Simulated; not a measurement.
# Cd_i (6-fold void) (0) in a 72-atom cell of CdS (P6_3mc), part 2 of 2

Aim: the structure, spin and electronic states of Cd_i (6-fold void) in CdS (P6_3mc) with charge 0. The model is a cell of 72 host atoms with 1 Cd put in.

Plane-wave PAW DFT, r2SCAN; relaxation and single points of a defect supercell.

So far: The structure; Geometry, r2SCAN.

## Step 3: Single point on the relaxed structure

Level of this step: plane-wave PAW DFT, r2SCAN; single point of a neutral defect supercell on the structure relaxed with r2SCAN; PAW set soft_1.

The relaxed structure is kept and the sampling changed to a 2×2×2 shifted mesh. This run also reports how far each state near the gap is spread.

The sampling is now a 2×2×2 shifted mesh.

q0.point/input.yaml

```yaml
crystal:
  checkpoint: "../q0.relax.run"
  host: checkpoint
basis:
  ecutwfc: 500
  xc_grid: 2
hamiltonian:
  xc: r2scan
  pseudopotentials: { kind: paw, paw: { folder: soft_1 } }
kpoints:
  mp_grid: { grid: [2, 2, 2], shift: [0.5, 0.5, 0.5] }
scf:
  occupations: { method: fermi_dirac, width: 0.01 }
  max_iter: 80
output:
  forces: true
  eigenvalues: true
  charged_corrections:
    epsilon: [6.29, 6.29, 6.38]
    static_epsilon: [9.82, 9.82, 10.49]
    defect_position: [0.666667, 0.666667, 0.09425]
  eigenstates: { localisation: true }
  populations: true
  band_densities: [{ bands: [v1, v1] }, { bands: [c1, c1] }]
  write_density: true
  write_potential: true
  volumetric_format: npy
checkpoint:
  read: "../q0.relax.run"
  write: "../q0.point.run"
  compress: false
  write_wavefunctions: false
  write_every: 100000
```

On the command line:

```sh
dft run input.yaml --threads 6 --pin off --max-ram 37683MiB --backend cuda --events-out ev --progress --plain --runs-dir out
```

Numbers of over 12 decimals in the logs are rounded to 6 here.

Output:

```text
[...]
crystal.checkpoint: the structure is that of <dir>, a `relax` run, at its step 6: its result, under r2scan at a charge of 0 e; 73 atoms read, 0 with a starting moment; crystal.structure_sha256 for this input is
[...]
GPU FFT provider: cuFFT
GPU libraries: cuBLAS 13.8.2, cuFFT 12.4.0, cuSOLVER 12.3.4
Crystal: 73 atoms, lattice volume = 1829.072 Å³
Basis set: ecut = 500 eV, 46549 PW (Γ), exchange–correlation on 192×192×200 points (8 copies of the dense FFT grid, shifted against one another)
Bands: 574, of which v1, the nominal top of the filled ones, is band 478 counted from 1 (477 counted from 0)
Symmetry: 1 space group operations
[...]
k-points: 4 of 8 (time reversal used)
[...]
GPU buffer pool allocated for 921600 grid points (all kernels)
[...]
SCF iter   7: F=-338590.184124 eV  HF=-338590.184124 eV  |F-HF|=4.71e-9  |Δ(HF+E_count)|=   2.35e-8  Δρ=9.24e-7  dr2=2.20e-8  dr2_τ=1.03e-9  ethr=1.05e-11  ⟨swp⟩=18.0  Hψ=30375  notcnv=0
SCF 1 converged in 7 iterations: F = -338590.184124 eV  dr2 = 2.20e-8
[...]
SCF converged after 7 iterations
Free energy (F): -338590.184124 eV
[...]
Internal energy: -338590.184124 eV  (E = F + TS)
E sigma→0 (E₀):  -338590.184124 eV
Fermi energy:    8.575283 eV
[...]
--- Forces (eV/Å), atoms counted from 1 ---
  atom   1  Cd    -0.02285589     0.01118078     0.02052986
  atom   2  Cd     0.01878266    -0.01274988     0.01950315
  [... 30 atoms left out ...]
  atom  33  Cd    -0.02856104    -0.00861113     0.02870306
  atom  34  Cd    -0.02418487    -0.03685254     0.00561489
  [... 1 atom left out ...]
  atom  36  S      0.10321644     0.02894990    -0.09197307
  [... 4 atoms left out ...]
  atom  41  Cd    -0.02275707     0.01129653     0.02525823
  [... 16 atoms left out ...]
  atom  58  Cd     0.04949045    -0.03006192     0.00948817
  [... 1 atom left out ...]
  atom  60  S     -0.04187689     0.03559063    -0.05833607
  [... 4 atoms left out ...]
  atom  65  Cd    -0.00920598     0.03086303     0.03449147
  atom  66  Cd     0.02108832     0.03571303     0.01119345
  [... 1 atom left out ...]
  atom  68  S      0.03884664    -0.10633808    -0.09126017
  [... 4 atoms left out ...]
  atom  73  Cd    -0.01112371     0.00059042     0.04974841
  max |Σ_I F_I| component: 4.39e-3 eV/Å
--- Band table (eV) ---
[...]
[... further k-points left out ...]
--- Löwdin populations: 73 sites ---
  site symbol       q [e]
     0     Cd     18.7004
     1     Cd     18.6977
  [... 30 atoms left out ...]
    32     Cd     18.7219
    33     Cd     18.7514
  [... 1 atom left out ...]
    35      S      7.1281
  [... 4 atoms left out ...]
    40     Cd     18.7217
  [... 16 atoms left out ...]
    57     Cd     18.7499
  [... 1 atom left out ...]
    59      S      7.1270
  [... 4 atoms left out ...]
    64     Cd     18.7225
    65     Cd     18.7511
  [... 1 atom left out ...]
    67      S      7.1282
  [... 4 atoms left out ...]
    72     Cd     19.4774
  spilling = 0.007148 (of n_electrons = 956.000000)
--- Band densities, each state counted as filled ---
  window                                       electrons  max residual (eV)  cut levels
  bands: [v1, v1]                               2.000000             2.6e-9           0
  bands: [c1, c1]                               2.000000             1.9e-4           0
```

It took 22 s on 1 × NVIDIA H100 80GB HBM3 with 6 threads of AMD EPYC 7R13 (Zen 3), shared host; peak memory 4.4 GiB.

In the SCF lines HF is the Harris–Foulkes energy and dr2 the Hartree energy of the density residual, in eV; the loop may stop once dr2 is under the threshold and the program's other checks hold. Hψ counts applications of the Hamiltonian.

Under r2SCAN at a 2×2×2 shifted mesh the largest force component on this structure is 0.11 eV/Å, so it isn't at rest in these settings.

From eigenstates.tsv, first k-point; energies on the run's zero. The participation number counts the atoms that a state is spread over, of 73; bands count from 0.

```
spin  band  energy (eV)  occupation  participation  largest share on  share
both   472        6.101        2.00           46.5               S23   0.04
both   473        6.123        2.00           46.0               S48   0.04
both   474        6.134        2.00           49.1               S64   0.04
both   475        6.277        2.00           51.0                S7   0.03
both   476        6.317        2.00           50.1               S48   0.03
both   477        8.193        2.00            8.7              Cd73   0.30
both   478        9.297        0.00           69.7              Cd73   0.03
both   479        9.743        0.00           57.4              Cd57   0.04
both   480        9.824        0.00           51.2              Cd33   0.05
both   481       10.034        0.00           39.8              Cd65   0.06
both   482       10.119        0.00           40.5              Cd34   0.08
```

Under r2SCAN at the first k-point of a 2×2×2 shifted mesh, the highest filled state is spread over 9 of 73 atoms, and the lowest empty one, 1.10 eV above it, is spread over 70 of 73 atoms.

Löwdin populations of the atoms near the centre, and their excess over far atoms of the same element, which can also hold differences between inequivalent host sites (the log counts sites from 0):

```
atom  distance from the centre (Å)  electrons  excess
Cd73                          0.11     19.477   0.777
Cd34                          2.78     18.751   0.051
Cd58                          2.80     18.750   0.050
Cd66                          2.80     18.751   0.051
 S60                          2.87      7.127   0.011
 S36                          2.87      7.128   0.012
 S68                          2.88      7.128   0.012
Cd33                          3.25     18.722   0.022
```

Smooth density of the highest filled band in the ac plane at fractional y = 0.667, through the centre, with atoms of Cd within 0.45 Å of it.

Ten steps, logarithmic in the rise over the least value, from '0' (0.00 Å⁻³) to '9' (0.15 Å⁻³), each cell a mean:
```
00000000000000000000245554310000000
00000000000000000110011221001100000
00000000000000000000000000000000000
00000000000000000000000000000000000
00000000000000000000000000000000000
00000000000000000000000000000000000
00000000000000000000000000000000000
00000000000000000000000000000000000
00000000000000000000000000000000000
00000000000000000000000000000000000
00000000000000000000000000000000000
00000000000000000000000000000000000
00000000000000000000000000000000000
00000000000000000000000000000000000
00000000000000000000000000000000000
00000000000000000000000000000000000
00000000000000000000000000000000000
00000000000000000000011211000000000
00000000000000000110134443101110000
00000000000000001210356665411220000
00000000000000000013665656641010000
00000000000000000135777986763100000
00000000000000000135787668764200000
00000000000000000024677777642000000
```
Columns run along a (12.5 Å), rows up along c (13.5 Å). Atoms in or near the plane, at fractional coordinates: Cd at (0.67, 0.10).

Smooth density of the lowest empty band in the ac plane at fractional y = 0.667, through the centre, with atoms of Cd within 0.45 Å of it.

Ten steps, logarithmic in the rise over the least value, from '0' (0.02 × 1e-2 Å⁻³) to '9' (2.34 × 1e-2 Å⁻³), each cell a mean:
```
22111111222211122111234443211122222
11000111111100112221000000001221111
11100111111000011221100000011211111
22222222222111001111111111111111111
33333333333222222222222222222222222
33333323333322222222222222222222222
22221111122222211111222222221111122
22111111111211101111111222111111111
22211111112221111111112222111111111
23333333333222222222222222222222222
33344444433333333333333333333333333
33333333433333322223333333333233333
22222112233222211112222222221112222
21111111112211111111122221111111112
11111111112211100001111111111100111
22222222222222111111222222222111122
22333333333222222222221112233222222
22333333332222222222111111222222111
11222111111111223210123332112222111
11111111000111223201456665420233211
11111111111111222114665656641022211
22222222222222221135767986753012222
23333333333222222235777667753112222
22333333333222222223567777531122222
```
Columns run along a (12.5 Å), rows up along c (13.5 Å). Atoms in or near the plane, at fractional coordinates: Cd at (0.67, 0.10).

Electrostatic potential energy in the ac plane at fractional y = 0.667, through the centre, with atoms of Cd within 0.45 Å of it. With pseudopotentials it is smooth inside the atoms' cores, unlike the true potential.

Values in eV, 13 rows by 16 columns, each cell a mean:
```
12 10  7  8 11 12 11  8  7 10 11 11  9  7  9 12
12 12 11 11 12 12 12 11 11 12 12 12 11 10 11 12
12 11  9  9 11 12 11 10  9 11 12 11 10  9 10 11
12 10  6  8 11 12 11  7  7 10 12 11  9  6  9 11
12 11 10 10 12 12 12 10 10 11 12 12 11 10 11 12
12 11  9 10 11 12 11 10 10 11 12 11 10 10 11 12
11 10  6  7 11 12 11  7  6 10 11 11  9  6  9 11
12 11  9 10 12 12 11  9  9 11 12 12 10  9 10 12
12 11 10 11 12 12 11 11 10 11 12 12 11 10 11 12
11 10  7  8 11 12 11  8  7 10 11 11  9  6  9 11
12 11  8  9 11 12 11  9  8  8  6  7  9  8 10 12
12 11 11 11 12 12 12 11 10  6  5  5  7 11 11 12
11 10  7  8 11 11 11  8  8  8  6  6  8  8 10 11
```
Columns run along a (12.5 Å; values clipped at the 3rd and 97th percentile), rows up along c (13.5 Å). Atoms in or near the plane, at fractional coordinates: Cd at (0.67, 0.10).

From the caveats of place-levels on the r2SCAN run of this state at a 2×2×2 shifted mesh, each cut to its opening words:

- charge 0: its displacements don't fall off away from the defect: farther atoms stand 0.043 Å off the host's places

## Step 4: Summary of results

| Quantity | Value |
| --- | --- |
| charge | 0 |
| total moment | none, the run has no spin polarisation |
| energy gained in the first finished relaxation of this state as set up | 1.40 eV, from the start as set up |
| largest displacement from the places given at the start | 0.16 Å |
| neighbours of Cd73 | S 2.81, S 2.82, S 2.83, Cd 2.85, Cd 2.85, Cd 2.85 Å |
| highest filled state at the first k-point | spread over 9 of 73 atoms |
| lowest empty state at the first k-point | 1.10 eV above it, spread over 70 of 73 atoms |

What this shows: At charge 0 the cell relaxes by 1.40 eV from its start (a figure that depends in part on that start) in its first finished relaxation; after the last one (r2SCAN) atoms stand up to 0.16 Å from the places given at the start; at the first k-point the highest filled state is spread over 9 of 73 atoms and the lowest empty one lies 1.10 eV above it. place-levels (r2SCAN) holds charge 0 at 0 μB, and puts (+1/0) at 1.70 eV (no change of the lowest state) and (0/−1) at 1.65 eV (with band filling) (no change of the lowest state) above the valence top, with a gap of 1.63 eV. The energy fell by 1.402 eV from the randomly displaced start; against the sites as typed, S68 ends farthest off, by 0.16 Å, once the mean shift is taken out. Keep in mind: r2SCAN makes the gap too small and tends to spread out bound carriers; spin–orbit coupling, which can matter with heavy atoms, is left out; force components of up to 0.11 eV/Å remain in a run at the final settings.

[Logs are printed without paths, hosts, clocks, repeated set-up lines and the standing remarks that a program may print on its own settings, such as how far it seeks lower states.]

[Hosts, paths, dates, database ids (printed as entryN), source tags and the programs' standing remarks are cut or masked in the printed files.]

[A defect's name tells the site on which it was built; relaxed atoms can leave that site.]

[For some hosts the program warned that the k-mesh of the response run may be too coarse for force constants and the static dielectric constant; such warnings are not shown here.]
